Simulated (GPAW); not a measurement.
# Mg2Ge (Fm-3m): dielectric function, part 2 of 2

What do local fields and a kernel do to the response of Mg2Ge (Fm-3m)?

GPAW 26.7.0; LDA and many-body steps on it, plane waves.

So far. Step 4 (ALDA response): The static value is 20.65. Step 5 (RPA response, local-field cutoff (8×8×8 mesh, 86 bands …): The static value is 20.24.

The database entry behind the starting cell differs from later determinations by our own check (0.1 to 0.3 % short, probably kX units), so it need not match the best structure at ambient conditions.

## Step 6: RPA response, fewer bands (8×8×8 mesh, 14 bands, screening to 50 eV, broadening 0.2 eV)

Level of this step: linear response, RPA, on LDA, plane waves, PAW (GPAW).

Contents of run.py:

```python
import json
import numpy as np
from gpaw.mpi import world
from gpaw.response.df import DielectricFunction

df = DielectricFunction('full.gpw',
    ecut=50,
    nbands=14,
    eta=0.2,
    frequencies={'type': 'nonlinear', 'domega0': 0.05, 'omega2': 10.0},
    intraband=False,
    txt='df.txt')
res = {'optical': {}, 'eels': []}
for d in 'x':
    y0, y = df.get_dielectric_function(direction=d, xc='RPA', filename=None)
    res['optical'][d] = [y0.real, y0.imag, y.real, y.imag]
res['w'] = df.get_frequencies()
for q_c in []:
    res['eels'].append(df.get_eels_spectrum(q_c=q_c, xc='RPA', filename=None))

if world.rank == 0:
    with open('result.json', 'w') as f:
        json.dump(res, f, default=lambda x: x.tolist())
```

Launch:

```console
mpirun -n 8 gpaw python run.py
```

Numbers of over 12 decimals in the logs are rounded to 6 here.

What it wrote:

```text
Using integrator: PointIntegrator
NonLinearFrequencyDescriptor(from 0.000 to 80.083 eV, 372 points)
Nonperiodic BCs:  [False False False]
Using integrator: PointIntegrator
NonLinearFrequencyDescriptor(from 0.000 to 80.083 eV, 372 points)
Nonperiodic BCs:  [False False False]

Calculating chi0 body with:
    Ground state adapter containing:
    Number of spins: 1
    Number of kpoints: 512
    Number of irreducible kpoints: 29
    Number of completely occupied states: 12
    Number of partially occupied states: 12
    Occupied states memory: 2.53125 M / cpu

[...]
Ground state adapter containing:
    Number of spins: 1
    Number of kpoints: 512
    Number of irreducible kpoints: 29
    Number of completely occupied states: 12
    Number of partially occupied states: 12
    Occupied states memory: 2.53125 M / cpu

    Linear response parametrization:
    Number of frequency points: 372
    Planewave cutoff: 50.0
    Number of bands: 14
    Number of planewaves: 59
    Broadening (eta): 0.2
Integrating chi0 head and wings.

Symmetries of q_c:
    Direct symmetries (Uq -> q): 48
    Indirect symmetries (TUq -> q): 0
In total 48 allowed symmetries.

  [... matrices ...]
29 groups of equivalent kpoints. 94.3359375% reduction.

Integral kind: spectral function wings
```

Wall time 4.2 s (8 MPI ranks of Arm Neoverse V1, shared host); peak memory 1.1 GiB; 32 s of CPU time.

This step gave:

```yaml
eps_at_zero_frequency: 18.43
the_same_without_local_fields: 20.51
```

## Step 7: RPA response, scissors (8×8×8 mesh, 86 bands, screening to 50 eV, broadening 0.2 eV)

run.py: that of step 6 with these lines changed.

```diff
@@ -7,3 +7,3 @@
     ecut=50,
-    nbands=14,
+    nbands=86,
     eta=0.2,
@@ -11,2 +11,3 @@
     intraband=False,
+    eshift=0.5,
     txt='df.txt')
```

Launch:

```console
mpirun -n 8 gpaw python run.py
```

What it wrote:

```text
Using integrator: PointIntegrator
NonLinearFrequencyDescriptor(from 0.000 to 135.886 eV, 411 points)
Nonperiodic BCs:  [False False False]
Using integrator: PointIntegrator
NonLinearFrequencyDescriptor(from 0.000 to 135.886 eV, 411 points)
Nonperiodic BCs:  [False False False]

Calculating chi0 body with:
    Ground state adapter containing:
    Number of spins: 1
    Number of kpoints: 512
    Number of irreducible kpoints: 29
    Number of completely occupied states: 12
    Number of partially occupied states: 12
    Occupied states memory: 2.53125 M / cpu

[...]
Ground state adapter containing:
    Number of spins: 1
    Number of kpoints: 512
    Number of irreducible kpoints: 29
    Number of completely occupied states: 12
    Number of partially occupied states: 12
    Occupied states memory: 2.53125 M / cpu

    Linear response parametrization:
    Number of frequency points: 411
    Planewave cutoff: 50.0
    Number of bands: 86
    Number of planewaves: 59
    Broadening (eta): 0.2
Integrating chi0 head and wings.

Symmetries of q_c:
    Direct symmetries (Uq -> q): 48
    Indirect symmetries (TUq -> q): 0
In total 48 allowed symmetries.

  [... matrices ...]
29 groups of equivalent kpoints. 94.3359375% reduction.

Integral kind: spectral function wings
```

Wall time 6.2 s (8 MPI ranks); peak memory 2.2 GiB.

Numbers from this step:

| Quantity | Value |
| --- | --- |
| ε at zero frequency | 16.31 |
| the same without local fields | 18.34 |

The static value is 16.31.

The ε₂ has structure finer than the step of the table below, so its rows give means over 1 eV, whole bins alone (the curve runs from 0 to 39.8 eV). Peaks (eV: height): xx, no local fields 3.0: 48.9; xx, local fields 3.0: 40.6.

RPA, broadening 0.2 eV. The ε₂ by photon energy; means over each step:

| photon energy (eV) | xx, no local fields | xx, local fields |
| --- | --- | --- |
| 1 | 2.28 | 2.07 |
| 2 | 13.8 | 11.9 |
| 3 | 33.1 | 28.0 |
| 4 | 16.2 | 13.5 |
| 5 | 8.51 | 8.92 |
| 6 | 3.34 | 3.94 |
| 7 | 1.78 | 2.10 |
| 8 | 1.18 | 1.60 |
| 9 | 0.537 | 0.775 |
| 10 | 0.358 | 0.436 |
| 11 | 0.296 | 0.361 |
| 12 | 0.217 | 0.252 |
| 13 | 0.183 | 0.191 |
| 14 | 0.171 | 0.146 |
| 15 | 0.190 | 0.210 |
| 16 | 0.120 | 0.162 |
| 17 | 0.112 | 0.145 |
| 18 | 0.0919 | 0.139 |
| 19 | 0.0828 | 0.126 |
| 20 | 0.0748 | 0.153 |
| 21 | 0.0527 | 0.134 |
| 22 | 0.0408 | 0.130 |
| 23 | 0.0327 | 0.0997 |
| 24 | 0.0285 | 0.0800 |
| 25 | 0.0287 | 0.0676 |
| 26 | 0.0266 | 0.0627 |
| 27 | 0.0262 | 0.0565 |
| 28 | 0.0236 | 0.0552 |
| 29 | 0.0181 | 0.0470 |
| 30 | 0.0155 | 0.0368 |
| 31 | 0.0122 | 0.0254 |
| 32 | 0.0102 | 0.0180 |
| 33 | 0.00999 | 0.0161 |
| 34 | 0.00873 | 0.0126 |
| 35 | 0.00763 | 0.0101 |
| 36 | 0.00724 | 0.00901 |
| 37 | 0.00720 | 0.00885 |
| 38 | 0.00623 | 0.00734 |
| 39 | 0.00595 | 0.00689 |

## Step 8: RPA response, q off the mesh (8×8×8 mesh, 86 bands, screening to 30 eV, broadening 0.2 eV)

run.py: that of step 7 with these lines changed.

```diff
@@ -6,3 +6,3 @@
 df = DielectricFunction('full.gpw',
-    ecut=50,
+    ecut=30,
     nbands=86,
@@ -11,3 +11,2 @@
     intraband=False,
-    eshift=0.5,
     txt='df.txt')
@@ -18,3 +17,3 @@
 res['w'] = df.get_frequencies()
-for q_c in []:
+for q_c in [[0.137, 0, 0]]:
     res['eels'].append(df.get_eels_spectrum(q_c=q_c, xc='RPA', filename=None))
```

Launch:

```console
mpirun -n 8 gpaw python run.py
```

What it wrote:

```text
Using integrator: PointIntegrator
NonLinearFrequencyDescriptor(from 0.000 to 135.886 eV, 411 points)
Nonperiodic BCs:  [False False False]
Using integrator: PointIntegrator
NonLinearFrequencyDescriptor(from 0.000 to 135.886 eV, 411 points)
Nonperiodic BCs:  [False False False]

Calculating chi0 body with:
    Ground state adapter containing:
    Number of spins: 1
    Number of kpoints: 512
    Number of irreducible kpoints: 29
    Number of completely occupied states: 12
    Number of partially occupied states: 12
    Occupied states memory: 2.53125 M / cpu

[...]
Number of frequency points: 411
    Planewave cutoff: 30.0
    Number of bands: 86
    Number of planewaves: 24
    Broadening (eta): 0.2
    comm.size: 8
    kncomm.size: 8
    blockcomm.size: 1

    Memory estimate of potentially large arrays:
        chi0_wGG: 3.6123046875 M / cpu
Integrating chi0 body.

Symmetries of q_c:
    Direct symmetries (Uq -> q): 6
    Indirect symmetries (TUq -> q): 0
In total 6 allowed symmetries.

  [... matrices ...]
120 groups of equivalent kpoints. 76.5625% reduction.

Integral kind: spectral function

--- the script ended with ---
ValueError: Requested k-point is not on the grid. Please check that your q-points of interest are commensurate with the k-point grid.
```

Elapsed: 16 s, on 8 MPI ranks; peak memory 1.9 GiB.

The run stopped with an error after 16 s.

The program's words: ValueError: Requested k-point is not on the grid. Please check that your q-points of interest are commensurate with the k-point grid.

The fault put into this input: q off the mesh.

## Step 9: The runs together

Times are wall times on 8 MPI ranks of Arm Neoverse V1, shared host, good to a factor of about two.

| run | ε(0) | without local fields | time |
| --- | --- | --- | --- |
| RPA response | 19.45 | 22.07 | 24 s |
| ALDA response | 20.65 | 22.07 | 9.2 s |
| RPA response, local-field cutoff (8×8×8 mesh, 86 bands, screening to 15 eV, broadening 0.2 eV) | 20.24 | 22.07 | 7.7 s |
| RPA response, fewer bands (8×8×8 mesh, 14 bands, screening to 50 eV, broadening 0.2 eV) | 18.43 | 20.51 | 4.2 s |
| RPA response, scissors (8×8×8 mesh, 86 bands, screening to 50 eV, broadening 0.2 eV) | 16.31 | 18.34 | 6.2 s |

## Step 10: Summary of results

```
RPA response                                                                                   : ε(0) 19.45
ALDA response                                                                                  : ε(0) 20.65
RPA response, local-field cutoff (8×8×8 mesh, 86 bands, screening to 15 eV, broadening 0.2 eV) : ε(0) 20.24
RPA response, fewer bands (8×8×8 mesh, 14 bands, screening to 50 eV, broadening 0.2 eV)        : ε(0) 18.43
RPA response, scissors (8×8×8 mesh, 86 bands, screening to 50 eV, broadening 0.2 eV)           : ε(0) 16.31
```

**Reading.** In the optical limit the electronic ε(0) is 19.45, against 22.07 without local fields. ALDA response: ε(0) = 20.65. RPA response, local-field cutoff (8×8×8 mesh, 86 bands, screening to 15 eV, broadening 0.2 eV): ε(0) = 20.24. RPA response, fewer bands (8×8×8 mesh, 14 bands, screening to 50 eV, broadening 0.2 eV): ε(0) = 18.43. RPA response, scissors (8×8×8 mesh, 86 bands, screening to 50 eV, broadening 0.2 eV): ε(0) = 16.31. ε(0) converges slowly with a Γ-centred mesh, and this one is not shown settled. Unless a shift is named, the levels are those of the density functional, and only a kernel with a long-range part can bind an exciton.

[Paths, hosts, dates, memory and timing lines, banners, echoed tables and standing remarks are left out of the program output.]

[Logs are printed without paths, hosts, clocks, repeated set-up lines and the standing remarks that a program may print on its own settings, such as how far it seeks lower states.]

[Runs of the session that timed out or met a known fault of the program may be left out.]

[Hosts, paths, dates, database ids (printed as entryN), source tags and the programs' standing remarks are cut or masked in the printed files.]
